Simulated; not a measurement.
# Si_O (0) in a 96-atom cell of HfO2 (P2_1/c)

Wanted: the geometry of Si_O at charge 0 in HfO2 (P2_1/c), and the states that it brings. We take a cell of 96 host atoms with 1 O taken out and 1 Si put in.

Method: plane-wave PAW DFT, r2SCAN; relaxation and single points of a defect supercell.

**1. The structure**

The cell holds 96 atoms: 32 Hf, 63 O and 1 Si. Cell: a = 10.229 Å, b = 10.363 Å, c = 10.593 Å, α = 90.0°, β = 99.5°, γ = 90.0°. It derives from HfO2 (space group P2_1/c). Nearest the centre at fractional (0.535, 0.583, 0.422): Si84 at 0.00 Å, Hf73 at 2.04 Å, Hf2 at 2.05 Å, Hf88 at 2.14 Å, O91 at 2.53 Å, O22 at 2.57 Å, O81 at 2.79 Å, O93 at 2.79 Å.

The host's dielectric constants go in as inputs: principal values (4.68, 5.06, 5.10) for the electrons alone, principal values (15.30, 19.46, 21.76) with the ions, computed on the host (DFPT, PBEsol, on the r2SCAN cell), and a cell off the functional's own equilibrium shifts the ionic part.

The cell's shortest repeat is 10.2 Å.

The run is spin-polarised, with the moment locked to 2 μB.

**2. Relaxing the atoms, r2SCAN**

Each atom starts 0.05 Å or so off its site in a random direction. Forces are taken at one point at (¼, ¼, ¼). The moment is locked at 2 μB to get this spin state; other moments, where tried, are runs of their own.

File q0_M2.relax/input.yaml:

```yaml
crystal:
  lattice:
    - [10.22945049, 0.0, 0.00878192]
    - [0.0, 10.36262867, 0.0]
    - [-1.7504376, 0.0, 10.44767514]
  atoms:
    - { symbol: Hf, position: [0.13808867, 0.22908642, 0.35413071] }
    - { symbol: Hf, position: [0.36191133, 0.47908642, 0.39586929] }
    - { symbol: Hf, position: [0.36191133, 0.27091358, 0.14586929] }
[... 1 atom line left out ...]
    - { symbol: O, position: [0.22399849, 0.37118579, 0.48921096] }
[... 2 atom lines left out ...]
    - { symbol: O, position: [0.22399849, 0.37881421, 0.23921096] }
[... 1 atom line left out ...]
    - { symbol: O, position: [0.46502867, 0.41673768, 0.07786839] }
    - { symbol: O, position: [0.46502867, 0.33326232, 0.32786839] }
[... 3 atom lines left out ...]
    - { symbol: Hf, position: [0.36191133, 0.27091358, 0.64586929] }
[... 6 atom lines left out ...]
    - { symbol: O, position: [0.46502867, 0.41673768, 0.57786839] }
[... 2 atom lines left out ...]
    - { symbol: Hf, position: [0.13808867, 0.72908642, 0.35413071] }
    - { symbol: Hf, position: [0.36191133, 0.97908642, 0.39586929] }
    - { symbol: Hf, position: [0.36191133, 0.77091358, 0.14586929] }
    - { symbol: Hf, position: [0.13808867, 0.52091358, 0.10413071] }
    - { symbol: O, position: [0.22399849, 0.87118579, 0.48921096] }
    - { symbol: O, position: [0.27600151, 0.62118579, 0.26078904] }
    - { symbol: O, position: [0.27600151, 0.62881421, 0.01078904] }
    - { symbol: O, position: [0.22399849, 0.87881421, 0.23921096] }
[... 1 atom line left out ...]
    - { symbol: O, position: [0.46502867, 0.91673768, 0.07786839] }
    - { symbol: O, position: [0.46502867, 0.83326232, 0.32786839] }
[... 3 atom lines left out ...]
    - { symbol: Hf, position: [0.36191133, 0.77091358, 0.64586929] }
    - { symbol: Hf, position: [0.13808867, 0.52091358, 0.60413071] }
[... 1 atom line left out ...]
    - { symbol: O, position: [0.27600151, 0.62118579, 0.76078904] }
    - { symbol: O, position: [0.27600151, 0.62881421, 0.51078904] }
[... 2 atom lines left out ...]
    - { symbol: O, position: [0.46502867, 0.91673768, 0.57786839] }
[... 2 atom lines left out ...]
    - { symbol: Hf, position: [0.63808867, 0.22908642, 0.35413071] }
    - { symbol: Hf, position: [0.86191133, 0.47908642, 0.39586929] }
[... 2 atom lines left out ...]
    - { symbol: O, position: [0.72399849, 0.37118579, 0.48921096] }
[... 2 atom lines left out ...]
    - { symbol: O, position: [0.72399849, 0.37881421, 0.23921096] }
[... 6 atom lines left out ...]
    - { symbol: Hf, position: [0.86191133, 0.27091358, 0.64586929] }
    - { symbol: Hf, position: [0.63808867, 0.02091358, 0.60413071] }
[... 3 atom lines left out ...]
    - { symbol: O, position: [0.72399849, 0.37881421, 0.73921096] }
[... 1 atom line left out ...]
    - { symbol: O, position: [0.96502867, 0.41673768, 0.57786839] }
[... 2 atom lines left out ...]
    - { symbol: Hf, position: [0.63808867, 0.72908642, 0.35413071] }
[... 2 atom lines left out ...]
    - { symbol: Hf, position: [0.63808867, 0.52091358, 0.10413071] }
    - { symbol: O, position: [0.72399849, 0.87118579, 0.48921096] }
    - { symbol: O, position: [0.77600151, 0.62118579, 0.26078904] }
[... 1 atom line left out ...]
    - { symbol: O, position: [0.72399849, 0.87881421, 0.23921096] }
    - { symbol: O, position: [0.53497133, 0.66673768, 0.17213161] }
[... 2 atom lines left out ...]
    - { symbol: Si, position: [0.53497133, 0.58326232, 0.42213161] }
    - { symbol: Hf, position: [0.63808867, 0.72908642, 0.85413071] }
[... 1 atom line left out ...]
    - { symbol: Hf, position: [0.86191133, 0.77091358, 0.64586929] }
    - { symbol: Hf, position: [0.63808867, 0.52091358, 0.60413071] }
[... 1 atom line left out ...]
    - { symbol: O, position: [0.77600151, 0.62118579, 0.76078904] }
    - { symbol: O, position: [0.77600151, 0.62881421, 0.51078904] }
    - { symbol: O, position: [0.72399849, 0.87881421, 0.73921096] }
    - { symbol: O, position: [0.53497133, 0.66673768, 0.67213161] }
[... 2 atom lines left out ...]
    - { symbol: O, position: [0.53497133, 0.58326232, 0.92213161] }
  host:
    repeats: [2, 2, 2]
    atoms:
      - { symbol: Hf, position: [0.27617734, 0.45817284, 0.70826142] }
      - { symbol: Hf, position: [0.72382266, 0.95817284, 0.79173858] }
      # ... 10 more atoms of the perfect host
basis:
  ecutwfc: 500
  xc_grid: 2
hamiltonian:
  xc: r2scan
  pseudopotentials: { kind: paw, paw: { folder: soft_1 } }
kpoints:
  mp_grid: { grid: [1, 1, 1], shift: [0.25, 0.25, 0.25] }
magnetization:
  spin_polarized: true
  initial_magnetization: 2
  spin_locking: { lock_magnetization: hard }
scf:
  occupations: { method: fixed }
  max_iter: 100
output:
  forces: true
  charged_corrections:
    epsilon: [[5.04, 0.0, 0.14], [0.0, 5.06, 0.0], [0.14, 0.0, 4.74]]
    static_epsilon: [[21.35, 0.0, 1.58], [0.0, 19.46, 0.0], [1.58, 0.0, 15.71]]
    defect_position: [0.534971, 0.583262, 0.422132]
relax:
  f_tol: 0.02
  max_steps: 80
  random_displacement: { amplitude: 0.05, seed: 5698 }
checkpoint:
  write: "../q0_M2.relax.run"
  compress: false
  write_wavefunctions: true
  write_every: 100000
```

Launch:

```sh
$ dft run input.yaml --threads 32 --pin off --max-ram 56524MiB --backend cuda --events-out ev --progress --plain --runs-dir out --max-vram 78GiB
```

Output:

```text
[... repeated set-up lines and file paths are left out, and long positions are rounded to six places ...]
Warning: This run holds its total moment fixed (magnetization.spin_locking.lock_magnetization: hard) and mixes its density by anderson or broyden (scf.mixing.algorithm, typed or taken by auto). Slabs  [...]
Engine: dft, aarch64-unknown-linux-gnu
[...]
Pseudopotential: Hf, paw, valence charge 26, recommended cutoff 500 eV (meta_gga), soft_1/Hf.paw
Pseudopotential: O, paw, valence charge 6, recommended cutoff 500 eV (meta_gga), soft_1/O.paw
Pseudopotential: Si, paw, valence charge 4, recommended cutoff 500 eV (meta_gga), soft_1/Si.paw
Functional definition: r2SCAN
[...]
Crystal: 96 atoms, lattice volume = 1107.655 Å³
Basis set: ecut = 500 eV, 28081 PW (Γ), exchange–correlation on 150×160×160 points (8 copies of the dense FFT grid, shifted against one another)
[...]
relax step   2: F+E_penalty+E_count = -540127.05718208 eV  Δ(F+E_penalty+E_count) = -5.203e0 eV  max|allowed force component| = 3.389e0 eV/Å  Δτ_max = 0.1949 Å  (12 SCF iters, dr2 threshold 1.00e-4 eV [...]
[... the SCF cycles and remarks between the steps are left out from here to the last step ...]
relax step   8: F+E_penalty+E_count = -540130.77232217 eV  Δ(F+E_penalty+E_count) = -2.396e-1 eV  max|allowed force component| = 3.396e-1 eV/Å  Δτ_max = 0.1957 Å  (8 SCF iters, dr2 threshold 1.00e-4 e [...]
relax step  11: F+E_penalty+E_count = -540130.91332631 eV  Δ(F+E_penalty+E_count) = -1.732e-2 eV  max|allowed force component| = 9.263e-2 eV/Å  Δτ_max = 0.0461 Å  (7 SCF iters, dr2 threshold 1.29e-5 e [...]
[...]
relax step  14: F+E_penalty+E_count = -540130.92105935 eV  Δ(F+E_penalty+E_count) = -1.084e-3 eV  max|allowed force component| = 2.635e-2 eV/Å  Δτ_max = 0.0171 Å  (9 SCF iters, accepted)
[...]
SCF 16 converged in 2 iterations: F = -540130.921873 eV  dr2 = 4.60e-8
[...]
```

Run time: 31 s. Hardware: 1 × NVIDIA GB200 with 32 threads of Arm Neoverse V2, shared host; peak memory 4.3 GiB.

The steps of the relaxation:

| step | energy less that of the first step (eV) | largest force component (eV/Å) |
| --- | --- | --- |
| 1 | 0.0000 | 9.2507 |
| 2 | -5.2035 | 3.3890 |
| 3 | -7.4218 | 1.1721 |
| 4 | -7.8560 | 0.8919 |
| 5 | -8.1438 | 0.5821 |
| 6 | -8.3983 | 0.7267 |
| 7 | -8.6791 | 0.7375 |
| 8 | -8.9186 | 0.3396 |
| 9 | -9.0033 | 0.5956 |
| 10 | -9.0423 | 0.2602 |
| 11 | -9.0596 | 0.0926 |
| 12 | -9.0649 | 0.0506 |
| 13 | -9.0663 | 0.0323 |
| 14 | -9.0674 | 0.0263 |
| 15 | -9.0682 | 0.0167 |

The atoms that moved most (Å, from the sites as typed, ahead of the random displacement, the mean shift of all atoms taken out):

| atom | dx | dy | dz | length |
| --- | --- | --- | --- | --- |
| Si84 | 0.319 | -0.712 | -0.799 | 1.116 |
| O81 | 0.156 | 0.265 | -0.227 | 0.382 |
| Hf2 | -0.320 | 0.010 | 0.076 | 0.329 |
| Hf73 | 0.134 | 0.133 | -0.081 | 0.205 |
| O78 | 0.169 | 0.063 | -0.045 | 0.186 |
| O5 | -0.133 | -0.088 | 0.094 | 0.185 |
| O22 | -0.124 | 0.063 | 0.057 | 0.150 |
| O34 | -0.055 | 0.114 | 0.045 | 0.135 |

The largest force component ends at 0.0167 eV/Å, within the tolerance of 0.02 eV/Å. The energy fell by 9.07 eV, counted from the randomly displaced start.

Neighbours of Si84 at the end:

| atom | distance (Å) |
| --- | --- |
| O11 | 2.085 |
| Hf2 | 2.464 |
| Hf73 | 2.555 |
| O53 | 2.662 |
| O56 | 2.754 |
| Hf88 | 2.757 |
| O81 | 2.762 |
| Hf76 | 2.771 |
| O91 | 2.828 |

**3. Single point**

The relaxed structure is kept and the sampling changed to a 2×2×2 shifted mesh. This run also reports how far each state near the gap is spread, and the spin density at the nuclei.

The sampling is now a 2×2×2 shifted mesh.

File q0_M2.point/input.yaml:

```yaml
crystal:
  checkpoint: "../q0_M2.relax.run"
  host: checkpoint
basis:
  ecutwfc: 500
  xc_grid: 2
hamiltonian:
  xc: r2scan
  pseudopotentials: { kind: paw, paw: { folder: soft_1 } }
kpoints:
  mp_grid: { grid: [2, 2, 2], shift: [0.5, 0.5, 0.5] }
magnetization:
  spin_polarized: true
  initial_magnetization: 2
  spin_locking: { lock_magnetization: hard }
scf:
  occupations: { method: fermi_dirac, width: 0.01 }
  max_iter: 100
output:
  forces: true
  eigenvalues: true
  charged_corrections:
    epsilon: [[5.04, 0.0, 0.14], [0.0, 5.06, 0.0], [0.14, 0.0, 4.74]]
    static_epsilon: [[21.35, 0.0, 1.58], [0.0, 19.46, 0.0], [1.58, 0.0, 15.71]]
    defect_position: [0.534971, 0.583262, 0.422132]
  eigenstates: { localisation: true }
  populations: true
  efg: {}
  band_densities: [{ bands: [v1, v1] }, { bands: [c1, c1] }]
  write_density: true
  write_potential: true
  volumetric_format: npy
  elf: true
checkpoint:
  read: "../q0_M2.relax.run"
  write: "../q0_M2.point.run"
  compress: false
  write_wavefunctions: false
  write_every: 100000
```

Output:

```text
[...]
crystal.checkpoint: the structure is that of <dir>, a `relax` run, at its step 15: its result, under r2scan at a charge of 0 e; 96 atoms read, 0 with a starting moment; crystal.structure_sha256 for th [...]
Hf: output.efg is read without spin–orbit coupling, which moves field gradients at and beside such atoms by some per cent and up to a factor of two; PAW files take it under magnetization.noncollinear  [...]
[...]
Crystal: 96 atoms, lattice volume = 1107.655 Å³
Basis set: ecut = 500 eV, 28081 PW (Γ), exchange–correlation on 150×160×160 points (8 copies of the dense FFT grid, shifted against one another)
Bands: 730, of which v1, the nominal top of the filled ones, is band 607 counted from 1 (606 counted from 0)
[...]
k-points: 4 of 8 (time reversal used)
[...]
SCF 1 converged in 6 iterations: F = -540130.914207 eV  dr2 = 4.46e-8
[...]
SCF converged after 6 iterations
[...]
--- Löwdin populations: 96 sites ---
[...]
spilling = 0.002742 (of n_electrons = 1214.000000)
--- Band densities, each state counted as filled ---
[...]
```

Wall time 17 s (1 × NVIDIA GB200 with 32 threads); peak memory 5.4 GiB.

Under r2SCAN at a 2×2×2 shifted mesh the largest force component on this structure is 0.01 eV/Å.

From eigenstates.tsv, first k-point; energies on the run's zero. The participation number counts the atoms that a state is spread over, of 96; bands count from 0.

| spin | band | energy (eV) | occupation | participation | largest share on | share |
| --- | --- | --- | --- | --- | --- | --- |
| down | 600 | 12.291 | 1.00 | 52.3 | O59 | 0.06 |
| down | 601 | 12.338 | 1.00 | 39.2 | O59 | 0.07 |
| down | 602 | 12.426 | 1.00 | 23.6 | O96 | 0.09 |
| down | 603 | 12.564 | 1.00 | 20.5 | O59 | 0.07 |
| down | 604 | 12.623 | 1.00 | 16.0 | O81 | 0.17 |
| down | 605 | 14.790 | 1.00 | 5.9 | Si84 | 0.38 |
| down | 606 | 16.556 | 0.00 | 6.7 | Si84 | 0.35 |
| down | 607 | 17.233 | 0.00 | 13.5 | Si84 | 0.19 |
| down | 608 | 17.490 | 0.00 | 56.9 | Hf2 | 0.04 |
| down | 609 | 17.547 | 0.00 | 56.1 | Hf39 | 0.04 |
| down | 610 | 17.713 | 0.00 | 41.1 | Hf2 | 0.06 |
| up | 602 | 12.353 | 1.00 | 38.0 | O59 | 0.06 |
| up | 603 | 12.512 | 1.00 | 18.7 | O96 | 0.11 |
| up | 604 | 12.565 | 1.00 | 21.7 | O59 | 0.07 |
| up | 605 | 14.482 | 1.00 | 5.8 | Si84 | 0.38 |
| up | 606 | 15.121 | 1.00 | 5.1 | Si84 | 0.41 |
| up | 607 | 16.082 | 1.00 | 6.1 | Si84 | 0.33 |
| up | 608 | 17.386 | 0.00 | 32.0 | Hf2 | 0.11 |
| up | 609 | 17.505 | 0.00 | 58.3 | Hf39 | 0.04 |
| up | 610 | 17.649 | 0.00 | 40.6 | Hf2 | 0.08 |
| up | 611 | 17.660 | 0.00 | 49.5 | Hf2 | 0.06 |
| up | 612 | 17.779 | 0.00 | 51.6 | Hf1 | 0.04 |

Under r2SCAN at the first k-point of a 2×2×2 shifted mesh, the highest filled state is spin up, spread over 6 of 96 atoms, and the lowest empty one, 0.47 eV above it, is spin down, spread over 7 of 96 atoms.

The largest moments in the atoms' spheres: Si84 0.28, O11 0.12, Hf73 0.09, O53 0.06, Hf2 0.05, Hf88 0.04 μB.

Contact couplings A = (2/3) μ0 ge μB gN μN ρs / (2S h), for each element's most abundant magnetic isotope:

| atom | isotope | distance from the centre (Å) | contact spin density (e/Å³) | A (MHz) |
| --- | --- | --- | --- | --- |
| Hf73 | 177Hf | 2.24 | 11.3 | 152.5 |
| Si84 | 29Si | 1.12 | 2.13 | -140.2 |
| O11 | 17O | 2.82 | 1.39 | -62.4 |
| Hf2 | 177Hf | 2.32 | 3.71 | 49.8 |
| Hf88 | 177Hf | 2.17 | 2.77 | 37.3 |
| O53 | 17O | 3.02 | 0.726 | -32.6 |
| O91 | 17O | 2.45 | 0.337 | -15.1 |
| O30 | 17O | 2.96 | 0.275 | -12.3 |
| O80 | 17O | 4.33 | 0.240 | -10.8 |
| Hf63 | 177Hf | 4.99 | 0.768 | 10.3 |

From the caveats of place-levels on the r2SCAN run of this state at a 2×2×2 shifted mesh, each cut to its opening words:

- charge 0 (2 μB): its alignment with the host at atomic sites is doubtful: the mean over the far sites moves by +0.0622 eV from their farther parts to their nearer, more than [...]
- charge 0 (2 μB): the far atoms show a dipole or second moment of the defect's charge, for which the correction takes or leaves out 0.064 eV: further moments aren't read, and [...]
- charge 0 (2 μB): flagged: stability check not made

**4. Results**

```yaml
charge: 0
total_moment: 2.00 μB, locked in the input
energy_over_the_lowest_state_of_this_charge_uncorrected: 0.68 eV
energy_gained_in_the_first_finished_relaxation_of_this_state_as_set_up: 9.07 eV, from the randomly displaced start
largest_displacement_from_the_ideal_sites: 1.12 Å
neighbours_of_si84: O 2.08, Hf 2.46, Hf 2.56, O 2.66, O 2.75, Hf 2.76, O 2.76, Hf 2.77 Å
move_of_si84_off_its_site: 1.12 Å
highest_filled_state_at_the_first_k_point: spin up, spread over 6 of 96 atoms
lowest_empty_state_at_the_first_k_point: 0.47 eV above it, spin down, spread over 7 of 96 atoms
largest_contact_hyperfine_coupling: 152 MHz (177Hf, Hf73)
```

In words: At charge 0 the cell relaxes by 9.07 eV from its start (a figure that depends in part on that start) in its first finished relaxation; after the last one (r2SCAN) atoms stand up to 1.12 Å from the ideal sites; at the first k-point the highest filled state is spread over 6 of 96 atoms and the lowest empty one lies 0.47 eV above it. place-levels (r2SCAN) holds charge 0 at 0 μB (lowest) and 2 μB (0.68 eV over the lowest), and puts (0/−1) at 4.02 eV (no change of the lowest state) above the valence top, with a gap of 4.60 eV. Another run of this charge, with another spin or start, lies 0.68 eV lower under r2SCAN at a 2×2×2 shifted mesh, so this is not the ground state. The energy fell by 9.068 eV from the randomly displaced start; against the sites as typed, Si84 ends farthest off, by 1.12 Å, once the mean shift is taken out. Si84 ends 1.12 Å from where it was put, so the defect's name tells the start alone. What this leaves open: r2SCAN makes the gap too small and tends to spread out bound carriers; spin–orbit coupling, which can matter with heavy atoms, is left out.

[Logs are printed without paths, hosts, clocks, repeated set-up lines and the standing remarks that a program may print on its own settings, such as how far it seeks lower states.]

[Hosts, paths, dates, database ids (printed as entryN), source tags and the programs' standing remarks are cut or masked in the printed files.]

[A defect's name tells the site on which it was built; relaxed atoms can leave that site.]

[For some hosts the program warned that the k-mesh of the response run may be too coarse for force constants and the static dielectric constant; such warnings are not shown here.]
